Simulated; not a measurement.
# HfS3 (layers cut from the bulk crystal): the gap up the ladder of methods, part 2 of 2

What gap does each level of theory give for HfS3 (layers cut from the bulk crystal), and in what time?

Density functionals, hybrids and G0W0, plane waves, PAW. Known limits of the many-body steps: finite bands, screening cutoff and k mesh; no spin-orbit coupling in G0W0; screening cutoff under 40 eV in some runs; crude mesh.

So far. Step 4 (HSE06 on the 2×4×1 mesh): Over mesh and listed points the gap is 1.850 eV, from k = (0.200, 0.000, 0.000) to k = Γ. The least direct gap found is 1.967 eV, at k = (0.050, 0.000, 0.000). On the 2×4×1 mesh alone the same run gives 1.987 eV, so that mesh misses an edge of HSE06: 1.987 − 1.850 = +0.137 eV. HSE06 against PBEsol: 1.850 − 0.855 = +0.995 eV. The runs also differ in mesh (4×6×1 and 2×4×1), so how much of this comes from the functional alone is not known.

In doubt: masses and optical values from hybrid runs of this build are listed as unsure (step 7), which bears on the screening that GW takes from such a start.

**6. G0W0@PBEsol, 4×4×1 mesh, 421 empty bands, screening to 45 eV, PAW set soft_1 files**

G0W0 replaces the xc potential by a self-energy built once from the orbitals of the start. Levels are corrected in the window of bands that the input names, at points of the mesh.

This step: G0W0 on PBEsol, plane waves, PAW; PAW set soft_1.

Contents of input.yaml:

```yaml
crystal:
  lattice:
    - [4.9917651798, 0.0, 0.0]
    - [0.0, 3.5386691292, 0.0]
    - [0.0, 0.0, 34.8]
  atoms:
    - { symbol: S, position: [0.4648247669, 0.75, 0.4163416915] }
    - { symbol: S, position: [0.8839803999, 0.75, 0.4163493427] }
    - { symbol: Hf, position: [0.6743789987, 0.25, 0.4605706274] }
    - { symbol: S, position: [0.1743810998, 0.25, 0.4861492344] }
    - { symbol: S, position: [0.6743778502, 0.75, 0.5138507656] }
    - { symbol: Hf, position: [0.1743799513, 0.75, 0.5394293726] }
    - { symbol: S, position: [0.9647785501, 0.25, 0.5836506573] }
    - { symbol: S, position: [0.3839341831, 0.25, 0.5836583085] }
  periodic: [true, true, false]
kpoints:
  mp_grid: { grid: [4, 4, 1] }
hamiltonian:
  xc: pbesol
  pseudopotentials: { kind: paw, paw: { folder: soft_1 }, xc_functional: pbe }
scf:
  occupations: { method: fixed }
  convergence: { dr2_threshold: 1.0e-10 }
gw:
  n_empty_bands: 421
  ecut_chi: 45.0
  qp_bands: [v2, c2]
  qp_kpoints: band_edges
  screening: { model: contour_deformation }
```

Launch:

```
$ dft run input.yaml --threads 4 --pin off --max-ram 17510MiB --backend cpu --events-out ev --progress --plain --runs-dir out
```

Numbers of over 12 decimals in the logs are rounded to 6 here.

Log:

```text
[...]
Crystal: 8 atoms, lattice volume = 614.714 Å³
Basis set: ecut = 420 eV, 12035 PW (Γ)
Bands: 53, of which v1, the nominal top of the filled ones, is band 44 counted from 1 (43 counted from 0)
Symmetry: 4 space group operations
[...]
k-points: 9 of 16
[...]
6    43     -6.0731   -18.6522     2.2174   -16.1935  0.7458    -6.3161    -6.3144  root
[...]
7    43     -6.8299   -17.9429     2.2675   -15.3849  0.7358    -7.1230    -7.1204  root
     7    44     -6.8298   -17.9428     2.2674   -15.3849  0.7358    -7.1228    -7.1202  root
     7    45     -4.5373   -10.3645    -3.3990   -14.7674  0.7499    -3.4929    -3.5335  root
     7    46     -4.5373   -10.3645    -3.3990   -14.7674  0.7499    -3.4929    -3.5335  root
[key lines of the parts left out:]
SCF converged after 12 iterations
Free energy (F): -36516.851588 eV
Fermi energy:    -5.815950 eV
```

Wall time 2.1 min (4 threads of Intel Xeon 6975P-C (Granite Rapids), shared host); peak memory 4 GiB.

Numbers from this step:

```yaml
bands_summed: 465
plane_waves_in_the_screening_matrix: 409
g0w0_gap_over_the_corrected_points: 1.949 eV
k_of_the_valence_top: 0.25, 0, 0
k_of_the_conduction_bottom: 0, 0, 0
starting_gap_on_the_mesh: 0.8720 eV
z_at_the_valence_top: 0.7498
z_at_the_conduction_bottom: 0.7652
least_direct_g0w0_gap_over_the_corrected_points: 2.003 eV
```

Over 4 of 9 irreducible mesh points the G0W0 gap is 1.949 eV, from k = (0.250, 0.000, 0.000) to k = Γ. The PBEsol gap of this run on the mesh is 0.872 eV. The two states that bound the G0W0 gap lie that far apart at the start, so the correction of the gap is 1.949 − 0.872 = +1.077 eV. The program marks 1 of the 16 corrected levels as in doubt (Σc rises), among them the conduction bottom.

**7. G0W0@HSE06, 4×4×1 mesh, 195 empty bands, screening to 27 eV, PAW set soft_1 files**

This step: G0W0 on HSE06, plane waves, PAW; PAW set soft_1.

Edit input.yaml of step 6 so:

```diff
@@ -18,10 +18,9 @@
 hamiltonian:
-  xc: pbesol
-  pseudopotentials: { kind: paw, paw: { folder: soft_1 }, xc_functional: pbe }
+  xc: hse06
+  pseudopotentials: { kind: paw, paw: { folder: soft_1 } }
 scf:
   occupations: { method: fixed }
-  convergence: { dr2_threshold: 1.0e-10 }
 gw:
-  n_empty_bands: 421
-  ecut_chi: 45.0
+  n_empty_bands: 195
+  ecut_chi: 27.0
   qp_bands: [v2, c2]
```

Log:

```text
[...]
Crystal: 8 atoms, lattice volume = 614.714 Å³
Basis set: ecut = 420 eV, 12035 PW (Γ)
Bands: 53, of which v1, the nominal top of the filled ones, is band 44 counted from 1 (43 counted from 0)
Symmetry: 4 space group operations
[...]
k-points: 9 of 16
[...]
SCF iter   8: F=-36866.053864 eV  HF=-36866.053889 eV  |F-HF|=2.48e-5  |Δ(HF+E_count)|=   5.22e-5  Δρ=5.52e-5  dr2=2.95e-5  ethr=2.13e-7  ⟨swp⟩=3.1  Hψ=1278  notcnv=0
[...]
3    45     -4.2467    -9.3563    -3.4074   -13.7138  0.8114    -3.2829    -3.2967  root
     3    46     -3.6944    -9.7650    -3.5438   -14.2870  0.8069    -2.7005    -2.7162  root
     6    43     -6.7568   -18.6945     2.2631   -16.7044  0.8000    -6.4848    -6.4839  root
     6    44     -6.7566   -18.6945     2.2630   -16.7044  0.8000    -6.4847    -6.4837  root
     6    45     -4.2432   -10.0403    -2.9188   -14.0493  0.8055    -3.1343    -3.1530  root
     6    46     -4.2429   -10.0405    -2.9187   -14.0495  0.8055    -3.1339    -3.1527  root
[key lines of the parts left out:]
Free energy (F): -36870.391279 eV
Fermi energy:    -6.480315 eV
```

The job ended after 9.9 min (4 threads; peak memory 13 GiB; 38 min of CPU time).

This step gave:

```
bands summed                                    : 239
plane waves in the screening matrix             : 207
G0W0 gap over the corrected points              : 2.476 eV
k of the valence top                            : 0.25, 0, 0
k of the conduction bottom                      : 0, 0, 0
starting gap on the mesh                        : 1.875 eV
Z at the valence top                            : 0.8032
Z at the conduction bottom                      : 0.8142
least direct G0W0 gap over the corrected points : 2.521 eV
```

Over 3 of 9 irreducible mesh points the G0W0 gap is 2.476 eV, from k = (0.250, 0.000, 0.000) to k = Γ. The HSE06 gap of this run on the mesh is 1.875 eV. The two states that bound the G0W0 gap lie that far apart at the start, so the correction of the gap is 2.476 − 1.875 = +0.601 eV. G0W0@HSE06 against G0W0@PBEsol with 239 bands (a further run, in the table below): 2.476 − 1.953 = +0.523 eV, with the same mesh, files and cutoffs, and both edges at the same k points.

**8. All levels together**

Each gap is the least one over the points named; times are wall times on shared hosts, not benchmarks. A G0W0 time includes the run's own self-consistent start. Runs with listed points see these and the mesh alone, so an edge that moves elsewhere is missed. Rows marked * are further runs, not shown as steps, whose inputs differ from the G0W0 step on the same start in the columns given; solver thresholds can differ too. Rows marked ? have an edge level that the program doubts.

```csv
level,mesh,"files, cutoff","bands summed, screening",points,gap (eV),valence top,conduction bottom,least direct gap (eV),time
PBEsol,4×6×1,"soft_1 PAW, 420 eV",-,mesh and path,0.855,"(0.200, 0.000, 0.000)",Γ,0.943,9.7 s
PBEsol+SOC,6×8×1,"soft_1 PAW, 420 eV",-,mesh and path,0.857,"(0.167, 0.000, 0.000)",Γ,0.927,2.5 min
HSE06,2×4×1,"soft_1 PAW, 420 eV",-,mesh and listed points,1.850,"(0.200, 0.000, 0.000)",Γ,1.967,2.8 min
PBE0,2×4×1,"soft_1 PAW, 420 eV",-,mesh and listed points,2.558,"(0.200, 0.000, 0.000)",Γ,2.685,2.4 min
G0W0@PBEsol*,4×4×1,"soft_1 PAW, 420 eV","113, 13.5 eV",4 of 9 irreducible mesh points,2.123,"(0.250, 0.000, 0.000)",Γ,2.202,38 s
G0W0@PBEsol*,4×4×1,"soft_1 PAW, 420 eV","239, 27 eV",4 of 9 irreducible mesh points,1.953,"(0.250, 0.000, 0.000)",Γ,2.009,55 s
G0W0@PBEsol?,4×4×1,"soft_1 PAW, 420 eV","465, 45 eV",4 of 9 irreducible mesh points,1.949,"(0.250, 0.000, 0.000)",Γ,2.003,2.1 min
G0W0@PBEsol*,4×4×1,"soft_1 PAW, 420 eV","818, 67.5 eV",4 of 9 irreducible mesh points,2.012,"(0.250, 0.000, 0.000)",Γ,2.069,6.9 min
G0W0@PBEsol*,4×8×1,"soft_1 PAW, 420 eV","239, 27 eV",9 of 15 irreducible mesh points,2.038,"(0.250, 0.000, 0.000)",Γ,2.093,2.1 min
G0W0@PBEsol*,2×2×1,"soft_1 PAW, 420 eV","239, 27 eV",all 4 irreducible mesh points,1.547,Γ,Γ,1.547,14 s
G0W0@HSE06,4×4×1,"soft_1 PAW, 420 eV","239, 27 eV",3 of 9 irreducible mesh points,2.476,"(0.250, 0.000, 0.000)",Γ,2.521,9.9 min
```

**9. Results**

- PBEsol, over mesh and path: 0.855 eV
- PBEsol+SOC, over mesh and path: 0.857 eV
- HSE06, over mesh and listed points: 1.850 eV
- PBE0, over mesh and listed points: 2.558 eV
- G0W0@PBEsol (465 bands, 4×4×1), over 4 of 9 irreducible mesh points: 1.949 eV
- G0W0@HSE06, over 3 of 9 irreducible mesh points: 2.476 eV
- known limits: finite bands, screening cutoff and k mesh; no spin-orbit coupling in G0W0; screening cutoff under 40 eV in some runs; crude mesh

In words: The rows run from 0.855 eV (PBEsol) to 2.558 eV (PBE0). They differ in mesh, bands and screening cutoff of G0W0 and the points over which the gap was sought as well as in level, so only pairs that share these are like for like. PBE0 against HSE06: 2.558 − 1.850 = +0.708 eV, with the same mesh, files and cutoff, and both edges at the same k points. G0W0@HSE06 against G0W0@PBEsol with 239 bands: 2.476 − 1.953 = +0.523 eV, with the same mesh, files and cutoffs, and both edges at the same k points. G0W0@PBEsol (465 bands, 4×4×1) moves the gap of its own start on the mesh by 1.949 − 0.872 = +1.077 eV, between the same two levels. Over mesh and path, PBEsol puts the valence top at k = (0.200, 0.000, 0.000), where no G0W0 correction was computed. The G0W0 gap over the whole zone is therefore not known from this run; at its settings it can only be equal to or under the 1.949 eV found, and no correction is carried over from another point. For the start itself the gap is 0.855 eV over mesh and path and 0.872 eV on the mesh of the G0W0 run, in runs that differ in mesh (4×6×1 and 4×4×1). G0W0@HSE06 moves the gap of its own start on the mesh by 2.476 − 1.875 = +0.601 eV, between the same two levels. Over mesh and listed points, HSE06 puts the valence top at k = (0.200, 0.000, 0.000), where no G0W0 correction was computed. The G0W0 gap over the whole zone is therefore not known from this run; at its settings it can only be equal to or under the 2.476 eV found, and no correction is carried over from another point. For the start itself the gap is 1.850 eV over mesh and listed points and 1.875 eV on the mesh of the G0W0 run, in runs that differ in mesh (2×4×1 and 4×4×1). What spin-orbit coupling does to the G0W0 levels was not computed, so no sum with the G0W0 gap is formed. For G0W0@PBEsol: from 113 bands and 13.5 eV to 818 bands and 67.5 eV the gap moves by 2.012 − 2.123 = −0.111 eV (rung by rung 2.123, 1.953, 1.949, 2.012 eV); bands and screening cutoff rise together, so their parts are not told apart. An edge row is in doubt in the run with 465 bands, so no limit is drawn and it is not known. The other G0W0 rows are shown at one basis each (239 bands), so their distance from the limit is not known here. With the 4×8×1 mesh in place of the 4×4×1 mesh and all else as in the G0W0@PBEsol row with 239 bands, the gap differs by 2.038 − 1.953 = +0.085 eV, and that of the start by 0.882 − 0.872 = +0.010 eV. With the 2×2×1 mesh in place of the 4×4×1 mesh and all else as in the G0W0@PBEsol row with 239 bands, the gap differs by 1.547 − 1.953 = −0.406 eV, and that of the start by 0.898 − 0.872 = +0.026 eV; an edge lies at another k point, so this need not be the shift of one pair of states. For G0W0@PBEsol (465 bands, 4×4×1): the program marks 1 of the 16 corrected levels as in doubt (Σc rises), among them the conduction bottom. The G0W0 runs are scalar-relativistic. G0W0 is shown with one set of atomic data (soft_1 PAW), so the error from the files is not known here. A screening cutoff under 40 eV is crude: G0W0@HSE06 with 239 bands at 27 eV, G0W0@PBEsol with 113 bands at 13.5 eV and G0W0@PBEsol with 239 bands at 27 eV. The 2×2×1 mesh is crude for this cell: the images of its supercell lie only 7 Å apart.

[Paths, hosts, dates, memory and timing lines, banners, echoed tables and standing remarks are left out of the program output.]

[Logs are printed without paths, hosts, clocks, repeated set-up lines and the standing remarks that a program may print on its own settings, such as how far it seeks lower states.]

[Runs of the session that timed out or met a known fault of the program may be left out.]

[Cells called generated may have been cut or substituted from an entry of the Crystallography Open Database or the Materials Project.]

[Hosts, paths, dates, database ids (printed as entryN), source tags and the programs' standing remarks are cut or masked in the printed files.]
